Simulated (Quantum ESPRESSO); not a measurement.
# Bands by layer and vacuum level of monolayer HfNCl, part 4 of 6

Wanted: the bands by layer, the work function or ionisation potential, and valence spectra of monolayer HfNCl.

Quantum ESPRESSO 7.5; DFT, PBEsol, plane waves, ultrasoft GBRV pseudopotentials, scalar-relativistic (the session's first sound run).

So far, gap on the k-mesh (eV): step 2 (the crystal that the slab is cut from) 2.31.

**6. Bands by layer**

The bands are solved at chosen points on the fixed potential, and their plane-wave coefficients give each state's share by layer.

Input file bands.in:

```
&control
  calculation = 'bands'
  prefix = 'pes'
  outdir = './tmp'
  pseudo_dir = './pp'
  verbosity = 'high'
/
&system
  ibrav = 0
  nat = 6
  ntyp = 3
  ecutwfc = 40.0
  ecutrho = 200.0
  occupations = 'smearing'
  nbnd = 32
  smearing = 'fd'
  degauss = 0.00147
/
&electrons
  conv_thr = 3.6e-08
  mixing_beta = 0.3
  electron_maxstep = 120
  mixing_mode = 'local-TF'
  diago_full_acc = .true.
/
ATOMIC_SPECIES
Cl 35.4500 cl_pbesol_v1.4.uspp.F.UPF
Hf 178.4900 hf_pbesol_v1.uspp.F.UPF
N 14.0070 n_pbesol_v1.2.uspp.F.UPF
CELL_PARAMETERS angstrom
 3.564586890 0.000000000 0.000000000
 -1.782293440 3.087021360 0.000000000
 0.000000000 0.000000000 21.205206970
ATOMIC_POSITIONS crystal
Cl 0.333333330 0.666666670 0.644364990
Hf 0.666666670 0.333333330 0.560629400
N 0.000000000 0.000000000 0.540145730
N 0.666666670 0.333333330 0.459854270
Hf 0.000000000 0.000000000 0.439370600
Cl 0.333333330 0.666666670 0.355635010
K_POINTS crystal
48
 0.33333333 0.33333333 0.00000000 1
 0.31666667 0.31666667 0.00000000 1
 0.30000000 0.30000000 0.00000000 1
 0.28333333 0.28333333 0.00000000 1
 0.26666667 0.26666667 0.00000000 1
 0.25000000 0.25000000 0.00000000 1
 ! [... 40 more points ...]
 0.36666667 0.26666667 0.00000000 1
 0.35000000 0.30000000 0.00000000 1
```

Run with:

```console
$ OMP_NUM_THREADS=1 mpirun -n 4 pw.x -nk 4 -in bands.in > bands.out
```

What it wrote:

```text
[banner, memory and clock lines left out]
Program PWSCF v.7.5 starts

          URL

     Atomic positions and unit cell read from directory:
     ./tmp/pes.save/

     Message from routine setup:
     using ibrav=0 with symmetry is DISCOURAGED, use correct ibrav instead

     G-vector sticks info

     bravais-lattice index     =            0
     lattice parameter (alat)  =       6.7361  a.u.
     unit-cell volume          =    1574.6642 (a.u.)^3
     number of atoms/cell      =            6
     number of atomic types    =            3
     number of electrons       =        48.00
     number of Kohn-Sham states=           32
     kinetic-energy cutoff     =      40.0000  Ry
     charge density cutoff     =     200.0000  Ry
     Exchange-correlation= SLA  PW   PSX  PSC
                           (   1   4  10   8   0   0   0)

     celldm(1)=   6.736093  celldm(2)=   0.000000  celldm(3)=   0.000000
     celldm(4)=   0.000000  celldm(5)=   0.000000  celldm(6)=   0.000000

     crystal axes: (cart. coord. in units of alat)
               a(1) = (   1.000000   0.000000   0.000000 )
               a(2) = (  -0.500000   0.866025   0.000000 )
               a(3) = (   0.000000   0.000000   5.948854 )

     reciprocal axes: (cart. coord. in units 2 pi/alat)
               b(1) = (  1.000000  0.577351 -0.000000 )
               b(2) = (  0.000000  1.154701  0.000000 )
               b(3) = (  0.000000 -0.000000  0.168100 )

     PseudoPot. # 1 for Cl read from file:
     ./pp/cl_pbesol_v1.4.uspp.F.UPF
     Pseudo is Ultrasoft + core correction, Zval =  7.0
     Generated by new atomic code, or converted to UPF format
     Using radial grid of  909 points,  6 beta functions with:
                l(1) =   0
                l(2) =   0
                l(3) =   1
                l(4) =   1
                l(5) =   2
                l(6) =   2
     Q(r) pseudized with  8 coefficients,  rinner =    1.300   1.300   1.300
                                                       1.300   1.300

     PseudoPot. # 2 for Hf read from file:
     ./pp/hf_pbesol_v1.uspp.F.UPF
     Pseudo is Ultrasoft + core correction, Zval = 12.0
     Generated by new atomic code, or converted to UPF format
     Using radial grid of  921 points,  8 beta functions with:
                l(1) =   0
                l(2) =   0
                l(3) =   0
                l(4) =   1
                l(5) =   1
                l(6) =   2
                l(7) =   2
                l(8) =   3
     Q(r) pseudized with  6 coefficients,  rinner =    1.200   1.200   1.200
                                                       1.200   1.200   1.200
                                                       1.200

     PseudoPot. # 3 for N  read from file:
     ./pp/n_pbesol_v1.2.uspp.F.UPF
     Pseudo is Ultrasoft + core correction, Zval =  5.0
     Generated by new atomic code, or converted to UPF format
     Using radial grid of  729 points,  4 beta functions with:
                l(1) =   0
                l(2) =   0
                l(3) =   1
                l(4) =   1
     Q(r) pseudized with  8 coefficients,  rinner =    0.900   0.900   0.900

     atomic species   valence    mass     pseudopotential
     Cl                7.00    35.45000     Cl( 1.00)
     Hf               12.00   178.49000     Hf( 1.00)
     N                 5.00    14.00700     N ( 1.00)

     12 Sym. Ops., with inversion, found ( 6 have fractional translation)

                                    s                        frac. trans.

      isym =  1     identity

 cryst.   s( 1) = (     1          0          0      )
                  (     0          1          0      )
                  (     0          0          1      )

 cart.    s( 1) = (  1.0000000 -0.0000000  0.0000000 )
                  (  0.0000000  1.0000000  0.0000000 )
                  (  0.0000000  0.0000000  1.0000000 )

      isym =  2     180 deg rotation - cart. axis [1,0,0]

 cryst.   s( 2) = (     1          0          0      )    f =(  0.3333333 )
                  (    -1         -1          0      )       ( -0.3333333 )
                  (     0          0         -1      )       (  0.0000000 )

 cart.    s( 2) = (  1.0000000 -0.0000000  0.0000000 )    f =(  0.5000000 )
                  (  0.0000000 -1.0000000  0.0000000 )       ( -0.2886750 )
                  (  0.0000000  0.0000000 -1.0000000 )       (  0.0000000 )

      isym =  3     120 deg rotation - cryst. axis [0,0,1]

 cryst.   s( 3) = (     0          1          0      )
                  (    -1         -1          0      )
                  (     0          0          1      )

 cart.    s( 3) = ( -0.5000000 -0.8660258  0.0000000 )
                  (  0.8660250 -0.5000000  0.0000000 )
                  (  0.0000000  0.0000000  1.0000000 )

      isym =  4     120 deg rotation - cryst. axis [0,0,-1]

 cryst.   s( 4) = (    -1         -1          0      )
                  (     1          0          0      )
                  (     0          0          1      )

 cart.    s( 4) = ( -0.5000000  0.8660258  0.0000000 )
                  ( -0.8660250 -0.5000000  0.0000000 )
                  (  0.0000000  0.0000000  1.0000000 )

      isym =  5     180 deg rotation - cryst. axis [0,1,0]

 cryst.   s( 5) = (    -1         -1          0      )    f =(  0.3333333 )
                  (     0          1          0      )       ( -0.3333333 )
                  (     0          0         -1      )       (  0.0000000 )

 cart.    s( 5) = ( -0.5000000 -0.8660258  0.0000000 )    f =(  0.5000000 )
                  ( -0.8660250  0.5000000  0.0000000 )       ( -0.2886750 )
                  (  0.0000000  0.0000000 -1.0000000 )       (  0.0000000 )

      isym =  6     180 deg rotation - cryst. axis [1,1,0]

 cryst.   s( 6) = (     0          1          0      )    f =(  0.3333333 )
                  (     1          0          0      )       ( -0.3333333 )
                  (     0          0         -1      )       (  0.0000000 )

 cart.    s( 6) = ( -0.5000000  0.8660258  0.0000000 )    f =(  0.5000000 )
                  (  0.8660250  0.5000000  0.0000000 )       ( -0.2886750 )
                  (  0.0000000  0.0000000 -1.0000000 )       (  0.0000000 )

      isym =  7     inversion

 cryst.   s( 7) = (    -1          0          0      )    f =(  0.3333333 )
                  (     0         -1          0      )       ( -0.3333333 )
                  (     0          0         -1      )       (  0.0000000 )

 cart.    s( 7) = ( -1.0000000  0.0000000  0.0000000 )    f =(  0.5000000 )
                  (  0.0000000 -1.0000000  0.0000000 )       ( -0.2886750 )
                  (  0.0000000  0.0000000 -1.0000000 )       (  0.0000000 )

[...]
5        Hf     tau(   5) = (  0.0000000  0.0000000  0.4393706  )
         6        Cl     tau(   6) = (  0.3333333  0.6666667  0.3556350  )

     number of k points=    48  Fermi-Dirac smearing, width (Ry)=  0.0015
                       cart. coord. in units 2pi/alat
        k(    1) = (   0.3333333   0.5773505   0.0000000), wk =   0.0416667
        k(    2) = (   0.3166667   0.5484830   0.0000000), wk =   0.0416667
        k(    3) = (   0.3000000   0.5196155   0.0000000), wk =   0.0416667
        k(    4) = (   0.2833333   0.4907480   0.0000000), wk =   0.0416667
        k(    5) = (   0.2666667   0.4618804   0.0000000), wk =   0.0416667
        k(    6) = (   0.2500000   0.4330129   0.0000000), wk =   0.0416667
        k(    7) = (   0.2333333   0.4041454   0.0000000), wk =   0.0416667
        k(    8) = (   0.2166667   0.3752779   0.0000000), wk =   0.0416667
        k(    9) = (   0.2000000   0.3464103   0.0000000), wk =   0.0416667
        k(   10) = (   0.1833333   0.3175428   0.0000000), wk =   0.0416667
        k(   11) = (   0.1666667   0.2886753   0.0000000), wk =   0.0416667
        k(   12) = (   0.1500000   0.2598077   0.0000000), wk =   0.0416667
        k(   13) = (   0.1333333   0.2309402   0.0000000), wk =   0.0416667
        k(   14) = (   0.1166667   0.2020727   0.0000000), wk =   0.0416667
        k(   15) = (   0.1000000   0.1732052   0.0000000), wk =   0.0416667
        k(   16) = (   0.0833333   0.1443376   0.0000000), wk =   0.0416667
[...]
cryst. coord.
[...]
k(   41) = (   0.4666667   0.0666667   0.0000000), wk =   0.0416667
        k(   42) = (   0.4500000   0.1000000   0.0000000), wk =   0.0416667
        k(   43) = (   0.4333333   0.1333333   0.0000000), wk =   0.0416667
        k(   44) = (   0.4166667   0.1666667   0.0000000), wk =   0.0416667
        k(   45) = (   0.4000000   0.2000000   0.0000000), wk =   0.0416667
        k(   46) = (   0.3833333   0.2333333   0.0000000), wk =   0.0416667
        k(   47) = (   0.3666667   0.2666667   0.0000000), wk =   0.0416667
        k(   48) = (   0.3500000   0.3000000   0.0000000), wk =   0.0416667

     Dense  grid:    75157 G-vectors     FFT dimensions: (  36,  36, 192)

     Smooth grid:    53915 G-vectors     FFT dimensions: (  27,  27, 162)

     Dynamical RAM for                 wfc:       3.28 MB

     Dynamical RAM for     wfc (w. buffer):       3.28 MB

     Dynamical RAM for           str. fact:       3.44 MB

     Dynamical RAM for           local pot:       0.00 MB

     Dynamical RAM for          nlocal pot:      10.68 MB

     Dynamical RAM for                qrad:       8.18 MB

     Dynamical RAM for          rho,v,vnew:       9.14 MB

     Dynamical RAM for           G-vectors:       4.71 MB

     Dynamical RAM for          h,s,v(r/c):       0.19 MB

     Dynamical RAM for          <psi|beta>:       0.05 MB

     Dynamical RAM for                 psi:       6.57 MB

     Dynamical RAM for                hpsi:       6.57 MB

     Dynamical RAM for                spsi:       6.57 MB

     Dynamical RAM for      wfcinit/wfcrot:       6.59 MB

     Dynamical RAM for           addusdens:     109.81 MB

     Check: negative core charge=   -0.000017

     The potential is recalculated from file :
     ./tmp/pes.save/charge-density

     negative rho (up, down):  2.618E-01 0.000E+00
     Starting wfcs are   42 randomized atomic wfcs

     Band Structure Calculation
     Davidson diagonalization with overlap

     Computing kpt #:     1  of    12 on this pool

     Computing kpt #:     2  of    12 on this pool

     Computing kpt #:     3  of    12 on this pool

     Computing kpt #:     4  of    12 on this pool

     Computing kpt #:     5  of    12 on this pool

     Computing kpt #:     6  of    12 on this pool

     Computing kpt #:     7  of    12 on this pool

     Computing kpt #:     8  of    12 on this pool

     Computing kpt #:     9  of    12 on this pool

     Computing kpt #:    10  of    12 on this pool

     Computing kpt #:    11  of    12 on this pool

     Computing kpt #:    12  of    12 on this pool

     ethr =  7.50E-11,  avg # of iterations = 58.2

     End of band structure calculation

          k = 0.3333 0.5774 0.0000 (  6711 PWs)   bands (ev):

   -60.9043 -60.9043 -29.8931 -29.8931 -29.7866 -29.6636 -29.5856 -29.5856
   -14.3832 -14.3805 -12.4233 -12.4233  -4.6902  -4.6902  -3.9081  -3.7966
    -3.7966  -3.2426  -3.1931  -2.3640  -2.3640  -1.4399  -1.4399  -0.2260
     2.2116   3.4935   5.3426   5.3426   5.8183   6.1639   6.8408   6.8408

          k = 0.3167 0.5485 0.0000 (  6735 PWs)   bands (ev):

   -60.9050 -60.9036 -29.8967 -29.8915 -29.7836 -29.6618 -29.5916 -29.5798
   -14.3853 -14.3829 -12.4674 -12.3868  -4.7879  -4.5941  -3.9493  -3.8266
    -3.6984  -3.2644  -3.2063  -2.4225  -2.2667  -1.5434  -1.3376  -0.2370
     2.2317   3.5145   5.3325   5.3427   5.7954   6.1470   6.7725   6.9026

          k = 0.3000 0.5196 0.0000 (  6741 PWs)   bands (ev):

   -60.9059 -60.9030 -29.9019 -29.8901 -29.7758 -29.6564 -29.5979 -29.5736
   -14.3923 -14.3906 -12.5207 -12.3571  -4.8593  -4.5266  -4.0221  -3.7764
    -3.6010  -3.3269  -3.2434  -2.4252  -2.1519  -1.6322  -1.2521  -0.2710
     2.2947   3.5773   5.3081   5.3305   5.7345   6.0967   6.7144   6.9563

          k = 0.2833 0.4907 0.0000 (  6731 PWs)   bands (ev):

   -60.9069 -60.9025 -29.9066 -29.8879 -29.7652 -29.6479 -29.6040 -29.5672
   -14.4050 -14.4037 -12.5828 -12.3357  -4.9019  -4.4859  -4.0705  -3.7057
    -3.5511  -3.3731  -3.2965  -2.3840  -2.0362  -1.7009  -1.1867  -0.3284
     2.4044   3.6796   5.2525   5.3012   5.6649   6.0208   6.6717   7.0081

          k = 0.2667 0.4619 0.0000 (  6721 PWs)   bands (ev):

[...]
k = 0.2500 0.4330 0.0000 (  6717 PWs)   bands (ev):

[...]
k = 0.2333 0.4041 0.0000 (  6711 PWs)   bands (ev):

[...]
k = 0.2167 0.3753 0.0000 (  6697 PWs)   bands (ev):

[...]
k = 0.2000 0.3464 0.0000 (  6717 PWs)   bands (ev):

[...]
k = 0.1833 0.3175 0.0000 (  6719 PWs)   bands (ev):

[...]
k = 0.1667 0.2887 0.0000 (  6725 PWs)   bands (ev):

[...]
k = 0.1500 0.2598 0.0000 (  6719 PWs)   bands (ev):

[...]
k = 0.1333 0.2309 0.0000 (  6729 PWs)   bands (ev):

[...]
k = 0.1167 0.2021 0.0000 (  6727 PWs)   bands (ev):

[...]
k = 0.1000 0.1732 0.0000 (  6719 PWs)   bands (ev):

[...]
k = 0.0833 0.1443 0.0000 (  6721 PWs)   bands (ev):

[...]
k = 0.4667 0.3464 0.0000 (  6764 PWs)   bands (ev):

[...]
k = 0.4500 0.3753 0.0000 (  6756 PWs)   bands (ev):

[...]
k = 0.4333 0.4041 0.0000 (  6744 PWs)   bands (ev):

[...]
k = 0.4167 0.4330 0.0000 (  6734 PWs)   bands (ev):

[...]
k = 0.4000 0.4619 0.0000 (  6724 PWs)   bands (ev):

[...]
k = 0.3833 0.4907 0.0000 (  6733 PWs)   bands (ev):

[...]
k = 0.3667 0.5196 0.0000 (  6745 PWs)   bands (ev):

   -60.9057 -60.9032 -29.8998 -29.8969 -29.7735 -29.6569 -29.5951 -29.5759
   -14.3900 -14.3892 -12.5091 -12.3630  -4.9450  -4.4423  -3.9593  -3.9194
    -3.5186  -3.2937  -3.2363  -2.4795  -2.1319  -1.6753  -1.2099  -0.2664
     2.2861   3.5736   5.3158   5.3257   5.7422   6.1113   6.6501   6.9593

          k = 0.3500 0.5485 0.0000 (  6735 PWs)   bands (ev):

   -60.9050 -60.9037 -29.8958 -29.8931 -29.7833 -29.6618 -29.5909 -29.5804
   -14.3851 -14.3828 -12.4648 -12.3887  -4.8103  -4.5716  -3.9158  -3.8860
    -3.6728  -3.2589  -3.2055  -2.4345  -2.2599  -1.5542  -1.3269  -0.2364
     2.2306   3.5140   5.3352   5.3400   5.7971   6.1491   6.7586   6.9079

     XML data file, pseudopotentials, collected wavefunctions

                                        0.00s GPU  (     768 calls)
```

Elapsed: 32 s, on 4 MPI ranks of Intel Xeon 6975P-C (Granite Rapids), shared host.

A(k,E), total over k along the path and E. Zero: valence-band maximum.

Values in eV⁻¹, 12 rows by 16 columns, each cell a mean:
```
2.1 2.2 2.3 1.6 1.9 3.3 3.6 3.5 3.0 1.4 2.0 2.1 2.3 2.4 2.6 2.1
0.5 1.0 1.2 1.6 2.0 1.7 2.2 1.7 2.0 2.6 2.3 2.1 1.6 1.3 0.9 0.4
0.6 0.6 0.9 0.5 0.9 1.4 2.1 1.8 1.1 0.2 0.1 0.2 0.8 0.9 0.6 0.6
0.9 0.3 0.0 0.0 0.0 0.0 0.0 0.0 0.0 0.0 0.0 0.0 0.0 0.0 0.5 0.9
0.0 0.0 0.0 0.0 0.0 0.0 0.0 0.0 0.0 0.0 0.0 0.0 0.0 0.0 0.0 0.0
0.9 0.9 0.7 0.8 0.9 0.9 0.8 0.8 1.0 0.9 0.6 0.3 0.4 0.6 1.0 0.9
1.8 1.4 1.9 1.6 1.5 2.2 3.4 2.7 1.5 1.5 1.9 2.4 2.4 2.1 1.1 1.9
2.1 2.4 2.2 2.3 2.9 2.4 1.2 1.8 3.4 2.9 3.1 2.9 2.4 2.2 2.7 2.0
2.9 3.4 2.8 3.4 2.9 2.6 2.8 2.7 2.4 3.1 2.4 2.1 3.1 3.1 3.0 2.9
3.1 2.1 3.1 3.1 3.0 3.0 2.8 2.8 3.1 2.4 2.5 2.7 2.3 2.2 2.8 3.1
0.5 0.9 0.6 0.2 0.2 0.1 0.1 0.1 0.1 0.6 0.8 0.9 1.0 0.9 0.9 0.5
0.0 0.0 0.0 0.0 0.0 0.0 0.0 0.0 0.0 0.0 0.0 0.0 0.1 0.1 0.0 0.0
```
Columns: k along the path (Å⁻¹) from 0 to 2.78; rows upwards: E (eV) from -6.70 to 5.72.

A(k,E), top over k along the path and E. Zero: valence-band maximum.

Ten even steps from '_' (0.00 eV⁻¹) to '@' (2.52 eV⁻¹), each cell a mean:
```
--==----::______..==----::----==::....::------------======--
______..::----::::..--++**++==::......................______
________............__________......__..............________
____________....::::------------::::::..____________________
______________________......________________________________
____________________________________________________________
____________________________________________________________
____________________________________________________________
____________________________________________________________
____________________________________________________________
____________..........________........______________________
________________________________________......__........____
::......::::::--==++**@@@@@@%%++==----::............____..::
....----------====**==..__..==**++========::........::::....
......__..::::----..____....____----------++######++--......
++++++++==------==--::......::------::----::::::::==**##**++
**++++++****++--::..::--==--::..::::======----====--==--++**
..::::::........::::----::----::::..::::----------::----::..
::::::::..........______________......________________....::
__________________________________________............______
____________________________________________________________
____________________________________________________________
```
Columns: k along the path (Å⁻¹) from 0 to 2.78; rows upwards: E (eV) from -6.70 to 5.72.

A(k,E), middle over k along the path and E. Zero: valence-band maximum.

Ten even steps from '_' (0.01 eV⁻¹) to '@' (2.65 eV⁻¹), each cell a mean:
```
++**++++--..____::++::..____..==--..::==++++========**##**++
______::==****==--::**%%%%%%**==::----==--::----::--::______
______======--==--::..........::==--::--++++==++++==--______
====--....----==****##%%%%%%##%%******==--==----..__..----==
______::==________....------..________________..--==..______
----==::____________________________________________--++----
....____________________________________________________....
____________________________________________________________
____________________________________________________________
____________________________________________________________
++==++==--::--------::::::::::--------::..........==++++==++
__..::--==..__________________________::++%%%%##%%++==--::__
%%++====++##**++==----==----------==****++--====--==::..++%%
--==++++++======--==--..__..::========--==::......::==++==--
----..______..::..____......____..--::....::==++++==--------
..::::----::..::==++++------++++==::::++##****++++====--::..
**++==--==++##%%%%%%%%%%@@%%%%%%%%##**--::--------==++++****
..----====--======++##@@@@@@##++==------::............::::..
::::::--::------::..__________..::----::______________..::::
________________________________________::--------::::..____
____________________________________________________________
____________________________________________________________
```
Columns: k along the path (Å⁻¹) from 0 to 2.78; rows upwards: E (eV) from -6.70 to 5.72.

Peaks of A(k,E) at the labelled points: for each region the eleven nearest the zero at most, each over 6 % of that point's highest, and the highest may be left out; weight and spread sum the levels within three half widths or 0.3 eV, so near peaks share levels. Peaks of the spectral function, the first 40 of 92 rows:

```csv
point,weight on,E (eV),A (1/eV),weight near the peak,rms spread of levels (eV)
K,total,-4.54,12.81,2,0
K,total,-3.76,8.616,3,0.053
K,total,-3.64,13.54,3,0.053
K,total,-3.06,10.36,2,0.025
K,total,-2.22,12.74,2,0
K,total,-1.3,12.42,2,0
K,total,-0.08,6.391,1,0
K,total,2.36,6.392,1,0
K,total,3.64,6.386,1,0
K,total,5.5,12.48,2,0
K,top,-4.54,4.078,0.637,0
K,top,-3.64,5.711,0.967,0.028
K,top,-3.08,4.509,0.875,0.025
K,top,-2.22,2.617,0.409,0
K,top,-1.3,2.304,0.37,0
K,top,2.36,0.695,0.108,0
K,top,3.64,0.975,0.152,0
K,top,5.5,3.543,0.568,0
K,middle,-4.54,4.658,0.727,0
K,middle,-3.76,5.761,1.067,0.044
K,middle,-3.06,1.364,0.249,0.025
K,middle,-2.22,7.503,1.182,0
K,middle,-1.3,7.811,1.259,0
K,middle,-0.08,5.741,0.901,0
K,middle,2.36,5.001,0.783,0
K,middle,3.64,4.435,0.695,0
K,middle,5.5,5.392,0.863,0
Γ,total,-3.96,14.85,3,0.035
Γ,total,-3.52,7.759,3,0.076
Γ,total,-3.36,13.39,3,0.076
Γ,total,-2.24,6.475,1,0
Γ,total,-1.28,18.69,4,0.03
Γ,total,0,6.421,1,0
Γ,total,3.5,12.45,2,0
Γ,total,3.88,6.48,1,0
Γ,total,4.7,13.06,3,0.122
Γ,total,4.96,7.208,4,0.199
Γ,total,5.18,6.897,2,0.109
Γ,top,-4.02,2.305,0.526,0.037
Γ,top,-3.98,2.257,0.526,0.037
```

[end of part 4 of 6]

[Logs are printed without paths, hosts, clocks, repeated set-up lines and the standing remarks that a program may print on its own settings, such as how far it seeks lower states.]

[Hosts, paths, dates, database ids (printed as entryN), source tags and the programs' standing remarks are cut or masked in the printed files.]

[Maps of the electrostatic potential energy from the unnamed code leave out the sawtooth potential of an applied field or a dipole correction, so their vacuum need not be flat; work functions include it.]
